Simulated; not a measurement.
## From PBE to G0W0: PbS (Galena)

How far does one-shot GW move the PBE gap of PbS (Galena)?

Calculated with an electronic-structure code; PBE, then G0W0 on it, plane waves, PAW.

The database entry behind the starting cell differs from later determinations by our own check (about 0.1 % short), so it need not match the best structure at ambient conditions.

### 1. The structure

It takes space group Fm-3m (No. 225, cubic). Conventional cell: a = 5.931 Å, b = 5.931 Å, c = 5.931 Å, α = 90.00°, β = 90.00°, γ = 90.00°. Nearest to Pb lie 6 S at 2.97 Å. Nearest to S lie 6 Pb at 2.97 Å. Farther neighbours and most contacts between anions are not listed.

Structure file:

```cif
data_structure
_symmetry_space_group_name_H-M 'P 1'
_symmetry_Int_Tables_number 1
_cell_length_a 4.1942
_cell_length_b 4.1942
_cell_length_c 4.1942
_cell_angle_alpha 60.000
_cell_angle_beta 60.000
_cell_angle_gamma 60.000
_cell_volume 52.17
loop_
_atom_site_label
_atom_site_type_symbol
_atom_site_fract_x
_atom_site_fract_y
_atom_site_fract_z
_atom_site_occupancy
Pb1 Pb 0.00000 0.00000 0.00000 1
S2 S 0.50000 0.50000 0.50000 1
```

The cell and positions come from the Crystallography Open Database and are kept as given unless a step says otherwise. Spin-orbit coupling is left out unless a step names it.

### 2. Bands along the symmetry lines

Levels along a band path, at the cheap level, show where the edges lie and whether the meshes to come will hold them.

This step: DFT, PBE, plane waves, PAW; PAW set soft_1.

input.yaml

```yaml
crystal:
  lattice:
    - [0.0, 2.96575, 2.96575]
    - [2.96575, 0.0, 2.96575]
    - [2.96575, 2.96575, 0.0]
  atoms:
    - { symbol: Pb, position: [0.0, 0.0, 0.0] }
    - { symbol: S, position: [0.5, 0.5, 0.5] }
kpoints:
  mp_grid: { grid: [6, 6, 6] }
  band_path:
    path:
      - [[0.0, 0.0, 0.0], [0.5, 0.0, 0.5], [0.625, 0.25, 0.625]]
      - [[0.375, 0.375, 0.75], [0.0, 0.0, 0.0], [0.5, 0.5, 0.5], [0.5, 0.25, 0.75], [0.5, 0.0, 0.5]]
    npoints: 10
hamiltonian:
  xc: pbe
  pseudopotentials: { kind: paw, paw: { folder: soft_1 } }
scf:
  occupations: { method: fermi_dirac, width: 0.02 }
  n_extra_bands: 4
output:
  eigenvalues: true
```

Started as:

```console
$ dft run input.yaml --threads 24 --pin off --max-ram 82944MiB --backend cuda --events-out ev --progress --plain --runs-dir out --devices 1 --max-vram 78GiB
```

Numbers of over 12 decimals in the logs are rounded to 6 here.

Log:

```text
scf.n_extra_bands = 4 over 10 filled bands (N_el = 20.0): the run solves 14 bands
GPUs: using 1 of 1 available (devices: 1).
Engine: dft, aarch64-unknown-linux-gnu
Pseudopotentials: kind: paw
Pseudopotential: Pb, paw, valence charge 14, recommended cutoff 420 eV (normal), soft_1/Pb.paw
Pseudopotential: S, paw, valence charge 6, recommended cutoff 420 eV (normal), soft_1/S.paw
Functional definition: PBE
  parameter kappa = 0.804
  parameter beta = 0.066725
  exchange = pbe_x(kappa = kappa, mu = beta*pi^2/3)
  correlation = pbe_c(beta = beta)
device memory: the entry about to start is reckoned to put 0.7 GiB on a device that reports 167.0 GiB free (of which the cap on the GPU budget leaves the run 78.0 GiB)
GPU FFT provider: cuFFT
GPU libraries: cuBLAS 13.8.1, cuFFT 12.4.0, cuSOLVER 12.3.2
GPU matrix products: emulated (plane waves: as basis.precision tells), large ones in fixed point in workspaces of 1.00 GiB
Crystal: 2 atoms, lattice volume = 52.172 Å³
Basis set: ecut = 420 eV, 965 PW (Γ)
Bands: 14, of which v1, the nominal top of the filled ones, is band 10 counted from 1 (9 counted from 0)
Symmetry: 48 space group operations
Space group: Fm-3m (ITA 225), of the structure as read, at distance tolerance 3.7e-5 Å
k-points: 16 of 216
Non-local potential: Pb, projectors of the file, l = 0: 2, l = 1: 2, l = 2: 2, l = 3: 1
Non-local potential: S, projectors of the file, l = 0: 2, l = 1: 2, l = 2: 1
PAW form: soft (Blöchl's): semilocal exchange-correlation on the pseudo side does not see the compensation charge
PAW one-centre angular grid: Pb, 590 points (default); XC on 64 Gauss nodes
PAW one-centre angular grid: S, 110 points (default); XC on 64 Gauss nodes
Initial density: superposition of atomic densities (chi_scale 0.1, normalization cell, long waves kept (reshape's long-wave potential 0.00 eV rms))
Initial wavefunctions: pseudopotential atomic-orbital guess
GPU buffer pool allocated for 27000 grid points (all kernels)
GPU transforms: local potential and band sums: pruned to the plane-wave sphere, on 30×30×30
Functional: x = pbe(κ = 0.804, μ = 0.219515), c = pbe(β = 0.066725)
SCF iter   1: F=—  HF=-12812.264032 eV  |F-HF|=—  |Δ(HF+E_count)|=         —  Δρ=3.10e-2  dr2=1.11e0  ethr=3.10e-3  ⟨swp⟩=7.2  Hψ=1521  notcnv=0
preconditioner: auto → none  [insulator: Δε(μ)=0.743 eV  Ē_g=15.332 eV  σ=0.020 eV  W_gap=1.00  n_scr=14 (ndim 8)  ℏωp=23.0 eV  f_vac=0.000  D(μ)=0.00/eV (n_scr^D=0)  ε∞_Penn≈3.2]
SCF iter   2: F=—  HF=-12812.019310 eV  |F-HF|=—  |Δ(HF+E_count)|=   2.45e-1  Δρ=1.36e-2  dr2=1.89e-1  ethr=3.10e-3  ⟨swp⟩=2.1  Hψ=426  notcnv=0
SCF iter   3: F=—  HF=-12811.978180 eV  |F-HF|=—  |Δ(HF+E_count)|=   4.11e-2  Δρ=1.90e-3  dr2=1.49e-3  ethr=9.47e-4  ⟨swp⟩=2.9  Hψ=365  notcnv=0
SCF iter   4: F=—  HF=-12811.978515 eV  |F-HF|=—  |Δ(HF+E_count)|=   3.36e-4  Δρ=5.01e-4  dr2=6.63e-5  ethr=7.47e-6  ⟨swp⟩=2.0  Hψ=576  notcnv=0
SCF iter   5: F=—  HF=-12811.978529 eV  |F-HF|=—  |Δ(HF+E_count)|=   1.44e-5  Δρ=1.11e-4  dr2=2.30e-6  ethr=3.31e-7  ⟨swp⟩=2.0  Hψ=367  notcnv=0
SCF iter   6: F=-12811.978533 eV  HF=-12811.978534 eV  |F-HF|=8.20e-8  |Δ(HF+E_count)|=   4.04e-6  Δρ=1.09e-5  dr2=9.12e-8  ethr=5.00e-10  ⟨swp⟩=5.9  Hψ=928  notcnv=0
SCF 1 converged in 6 iterations: F = -12811.978533 eV  dr2 = 9.12e-8
  greatest PAW one-centre occupation: 0.982 electrons in one spin orbital (limit 2), on the Pb atom at site 0 (counted from 0), in its partial waves of l = 2
device memory: the entry about to start is reckoned to put 0.9 GiB on a device that reports 167.0 GiB free (of which the cap on the GPU budget leaves the run 78.0 GiB)
NSCF: frozen V_eff on 62 k-points, pencils in batches of 32, up to order 64
SCF converged after 6 iterations
Free energy (F): -12811.978533 eV
Harris-Foulkes:  -12811.978534 eV  (|F-HF|=8.20e-8)
Internal energy: -12811.978532 eV  (E = F + TS)
E sigma→0 (E₀):  -12811.978533 eV
Entropy (-TS):   -0.000002 eV (-0.001 meV/atom)
Fermi energy:    8.747921 eV
--- Per-component energies (eV) ---
  E_band       = -52.840349
  E_kinetic    = 397.167388
  E_local      = -1188.181591  (includes V_loc(G=0)·N_el)
  E_nonlocal   = 339.499043
  E_hartree    = 447.400614
  E_xc         = -295.750658
  E_vxc        = -221.720054  (∫ρ·V_xc dr)
  E_paw        = -10998.756919  (= ΣΔE_a)
  E_vpaw       = -274.411800  (= ΣTr[D̂ρ^β])
  E_aug_tail   = -0.000006  (compensation charges beyond the density's cutoff)
  E_ewald      = -1513.356403
  E_smearing   = -0.000002  (= −TS)
  E_closure    = -0.000000  (closes the sum)
  Σ components = -12811.978533   (vs F -12811.978533, Δ=0.00e0)
--- Band table (eV; the first three rows and the last of 16) ---
  k-point 0: bands = [... 6 lower, 2.5299, 6.3906, 6.3906, 6.3906, 13.7847, 13.7847, 13.7847, 15.2683]
  k-point 1: bands = [... 6 lower, 1.7801, 6.4642, 6.4642, 6.9416, 11.9816, 12.5835, 12.5835, 15.2326]
  k-point 2: bands = [... 6 lower, 0.4375, 6.6541, 6.6541, 7.8314, 10.0392, 11.1237, 11.1237, 15.9280]
  k-point 15: bands = [... 6 lower, 0.7763, 3.7339, 4.5933, 6.7597, 11.7311, 12.8180, 13.6648, 15.4395]
```

Elapsed: 2.4 s, on 1 × NVIDIA GB200 (shared by 2 runs) with 24 threads of Arm Neoverse V2, shared host; peak memory 0.95 GiB; 2.1 s of CPU time.

Numbers from this step:

| Quantity | Value |
| --- | --- |
| filled bands | 10 |
| gap | 0.3666 eV |
| valence top at | L |
| conduction bottom at | L |
| least direct gap | 0.3666 eV |

The gap is direct, at (0.500, 0.500, 0.500).

Electronic bands along the path, in eV, zero at the top of the highest nominally filled band:

```tsv
point	band 7	band 8	band 9	band 10	band 11	band 12	band 13	band 14
Γ	-6.03	-2.17	-2.17	-2.17	5.22	5.22	5.22	6.70
halfway	-7.23	-2.84	-2.84	-1.72	2.44	4.73	4.92	4.92
X	-7.20	-5.20	-3.44	-3.44	3.86	5.58	5.69	5.69
halfway	-7.47	-5.09	-3.31	-3.15	3.89	5.18	5.43	5.58
U	-7.98	-4.78	-2.94	-2.48	3.33	4.13	5.05	6.22
jump to K	-7.98	-4.78	-2.94	-2.48	3.33	4.13	5.05	6.22
halfway	-7.71	-3.11	-1.71	-0.59	1.48	2.51	4.14	7.57
Γ	-6.03	-2.17	-2.17	-2.17	5.22	5.22	5.22	6.70
halfway	-7.46	-2.01	-2.01	-1.17	2.36	3.22	3.22	6.86
L	-8.85	-1.78	-1.78	0.00	0.37	1.96	1.96	8.66
halfway	-8.48	-3.44	-3.01	-0.99	1.56	3.40	4.03	7.99
W	-7.94	-4.43	-4.43	-1.03	2.19	4.66	4.66	8.15
halfway	-7.62	-4.99	-3.76	-2.40	4.00	4.09	5.29	6.38
X	-7.20	-5.20	-3.44	-3.44	3.86	5.58	5.69	5.69
```

The electronic bands as a text plot (rows in eV, shown from -8.0 to 4.9 only):

```
    4.7 | + +++++ ++    +  ++     ++++   +              ++++  +
    4.1 |        +++++++ ++  +++++  +    ++           +++   +++++
    3.6 |  +            ++++      ++      ++         ++      +
    3.0 |       +           +    +++       +++      ++      +
    2.5 |   +  +           + ++++           + +    ++      +
    2.0 |    ++             +    +           + +++++   ++++
    1.4 |                    ++++             +      ++
    0.9 |                                      +   ++
    0.3 |                                       +++
   -0.2 |                                      ****
   -0.7 |                    *****           **    ****
   -1.3 |   ***             *     **       **          *****
   -1.8 | **   *           * *********   ***********        **
   -2.3 |****             * *     *********        ***
   -2.9 |    ****      *****    **                  ***       *
   -3.4 |        ********      *                      **      ***
   -4.0 |                   ***                        **   **
   -4.5 |         **       *                             ***
   -5.0 |           *******                                 *****
   -5.6 |
   -6.1 |**                          *****
   -6.7 |  **                     ***     *
   -7.2 |    **********          *         **                  **
   -7.7 |              ****     *            *           ******
         Γ           X  U|K            Γ         L        W     X
```

### 3. G0W0 on the 4×4×4 mesh

Now the one-shot GW correction: screening in the RPA, then the self-energy of the levels asked for. This step takes PAW set soft_1 files.

This step: G0W0 on PBE, plane waves, PAW; PAW set soft_1.

input.yaml, the sections that differ from step 2:

```yaml
kpoints:
  mp_grid: { grid: [4, 4, 4] }
scf:
  occupations: { method: fixed }
gw:
  n_empty_bands: 335
  ecut_chi: 200.0
  qp_bands: [v2, c2]
  qp_kpoints: band_edges
  screening: { model: contour_deformation }
# crystal, hamiltonian: as in step 2
# output: removed
```

Log:

```text
GPUs: using 1 of 1 available (devices: 1).
[...]
GPU FFT provider: cuFFT
GPU libraries: cuBLAS 13.8.1, cuFFT 12.4.0, cuSOLVER 12.3.2
[...]
Crystal: 2 atoms, lattice volume = 52.172 Å³
Basis set: ecut = 420 eV, 965 PW (Γ)
Bands: 14, of which v1, the nominal top of the filled ones, is band 10 counted from 1 (9 counted from 0)
Symmetry: 48 space group operations
[...]
k-points: 8 of 64
[...]
GPU buffer pool allocated for 27000 grid points (all kernels)
[...]
SCF iter   1: F=—  HF=-12812.251692 eV  |F-HF|=—  |Δ(HF+E_count)|=         —  Δρ=3.12e-2  dr2=1.12e0  ethr=3.10e-3  ⟨swp⟩=4.8  Hψ=569  notcnv=0  defer=11
[...]
SCF iter   7: F=-12811.962961 eV  HF=-12811.962961 eV  |F-HF|=1.99e-8  |Δ(HF+E_count)|=   6.36e-7  Δρ=7.37e-6  dr2=4.91e-8  ethr=5.00e-10  ⟨swp⟩=4.9  Hψ=615  notcnv=0
SCF 1 converged in 7 iterations: F = -12811.962961 eV  dr2 = 4.91e-8
[...]
NSCF: frozen V_eff on 8 k-points
the band table was solved once the SCF had ended and its energy, with any forces and stress, was formed, with the checks that follow a solve (732 applications of the Hamiltonian). They found nothing against the state; the energy, forces and stress were not computed again (output.eigenvalues in the input reference)
[...]
G₀W₀ screening: q 1/8
[... further progress lines ...]
[...]
SCF converged after 7 iterations
Free energy (F): -12811.962961 eV
[...]
Internal energy: -12811.962961 eV  (E = F + TS)
E sigma→0 (E₀):  -12811.962961 eV
Fermi energy:    8.565214 eV
[...]
--- Band table (eV; the first three rows and the last of 8) ---
  k-point 0: bands = [... 6 lower, 2.5299, 6.3922, 6.3922, 6.3922, 13.7847, 13.7847, 13.7847, 15.2684]
  k-point 1: bands = [... 6 lower, 1.1047, 6.5523, 6.5523, 7.3951, 10.9217, 11.7841, 11.7841, 15.4183]
  k-point 2: bands = [... 6 lower, -0.2826, 6.7827, 6.7827, 8.5652, 8.9303, 10.5290, 10.5290, 17.2231]
  k-point 7: bands = [... 6 lower, 0.6199, 4.1387, 4.1387, 7.5375, 10.7584, 13.2268, 13.2268, 16.7175]
--- G₀W₀: contour deformation, 8 samples at zero and on the imaginary axis and 1 off it, 64 q-points, 335 empty bands' worth ---
  eigenvalues of the whole cell's RPA ε∞ on this k-mesh (on a slab, of 1 + 4πα/V) = 69.9123, 69.9123, 69.9123; static W/v taken at q = 0 is 0.014304
  bands read: the sum over 345 bands ends inside a degenerate multiplet in 2 slots, whose members it reads at an even weight; the widest, k=0: bands 345 to 347 (counted from 1) at 1/3 each
  gw.qp_kpoints: band_edges: 3 of 8 stored k-points solved, in 1 pass; an edge of the gap read off the rows below is read off those points alone
    valence top: of the k-points left out ik 1 came nearest to being solved in a further pass, in band 10 (counted from 1, as in the quasiparticle table): it holds the edge there only if its correction is more favourable than any solved in that band by at least 1.170 eV; those differ by 0.007 eV
    conduction bottom: of the k-points left out ik 1 came nearest to being solved in a further pass, in band 11 (counted from 1, as in the quasiparticle table): it holds the edge there only if its correction is more favourable than any solved in that band by at least 1.991 eV; those differ by 0.130 eV
    ik  band        ε_KS         Σx   Σc(E_QP)       V_xc       Z   E_QP_lin       E_QP  E_QP is
     2     9      6.7827   -17.9493     2.3581   -15.1212  0.6798     6.2744     6.3127  root
     2    10      8.5652   -17.7226     0.7794   -16.4890  0.7130     8.0759     8.1110  root
     2    11      8.9303    -7.8194    -3.6107   -11.2162  0.7415     8.7196     8.7164  root
     2    12     10.5290    -8.2262    -3.8725   -12.0130  0.7341    10.4440    10.4433  root
     5     9      6.6617   -17.6464     2.3382   -14.8404  0.6797     6.1553     6.1939  root
     5    10      7.7615   -16.7846     1.0853   -15.2425  0.7069     7.2700     7.3046  root
     5    11     10.0004    -9.1412    -3.6974   -12.6736  0.7278     9.8368     9.8355  root
     5    12     11.0030    -8.8117    -3.9644   -12.7183  0.7262    10.9455    10.9452  root
     7     9      4.1387   -16.1797     3.3626   -12.3833  0.6319     3.6758     3.7048  root
     7    10      7.5375   -17.8920     1.6596   -15.7713  0.6965     7.0386     7.0764  root
     7    11     10.7584    -8.5506    -4.0226   -12.4890  0.7271    10.6748    10.6741  root
     7    12     13.2268    -8.2359    -4.8592   -12.9973  0.6905    13.1299    13.1291  root
```

Wall time 3.9 s (1 × NVIDIA GB200 (shared by 2 runs) with 24 threads); peak memory 1.3 GiB; 8.2 s of CPU time.

Numbers from this step:

```
bands summed                                 : 345
RPA ε∞ on this mesh (eigenvalues)            : 69.91, 69.91, 69.91
plane waves in the screening matrix          : 331
q-points in the mesh                         : 64
G0W0 gap on the mesh                         : 0.6054 eV
k of the valence top                         : 0, 0, -0.5
k of the conduction bottom                   : 0, 0, -0.5
starting gap on the mesh                     : 0.3651 eV
Z at the valence top                         : 0.7130
Z at the conduction bottom                   : 0.7415
least direct G0W0 gap on the computed points : 0.6054 eV
```

The gap on the mesh goes from 0.37 eV to 0.61 eV, a correction of +0.24 eV. Between the two edge states, bare exchange in place of the xc potential would open the gap by 4.63 eV, and correlation takes back 4.39 eV.

Limits: finite bands, cutoff and mesh; model gap, bands may invert with spin-orbit coupling; mesh may overstate the screening; no spin-orbit coupling; coarse k mesh. v1 is the top filled band, c1 the lowest empty one. The levels before and after the correction (eV, zero at the valence-band top of each column):

```tsv
	conduction bottom	valence top
Kohn-Sham	0.37	0.00
G0W0	0.61	0.00
```

```tsv
	level	occupation	energy (eV)
Kohn-Sham	(0 0 -0.5) v2	2	-1.783
Kohn-Sham	(0 0 -0.5) v1	2	0.000
Kohn-Sham	(0 0 -0.5) c1	0	0.365
Kohn-Sham	(0 0 -0.5) c2	0	1.964
G0W0	(0 0 -0.5) v2	2	-1.798
G0W0	(0 0 -0.5) v1	2	0.000
G0W0	(0 0 -0.5) c1	0	0.605
G0W0	(0 0 -0.5) c2	0	2.332
```

Mean over the mesh in bins of 0.25 1/Å. The static inverse dielectric function, diagonal by length of q+G:

```tsv
length of q+G (Å⁻¹)	static inverse dielectric function, diagonal
0.49	0.159
0.75	0.234
1.21	0.380
1.52	0.479
1.73	0.536
1.97	0.603
2.47	0.714
2.74	0.761
3.03	0.803
3.50	0.859
3.77	0.886
3.98	0.902
4.23	0.919
4.74	0.944
4.99	0.953
5.26	0.961
5.76	0.973
6.02	0.977
6.25	0.981
6.49	0.984
6.99	0.989
7.19	0.991
```

(Part 1 of 2 ends here.)

[Paths, hosts, dates, memory and timing lines, banners, echoed tables and standing remarks are left out of the program output.]

[Logs are printed without paths, hosts, clocks, repeated set-up lines and the standing remarks that a program may print on its own settings, such as how far it seeks lower states.]

[Runs of the session that timed out or met a known fault of the program may be left out.]

[Cells called generated may have been cut or substituted from an entry of the Crystallography Open Database or the Materials Project.]

[Hosts, paths, dates, database ids (printed as entryN), source tags and the programs' standing remarks are cut or masked in the printed files.]
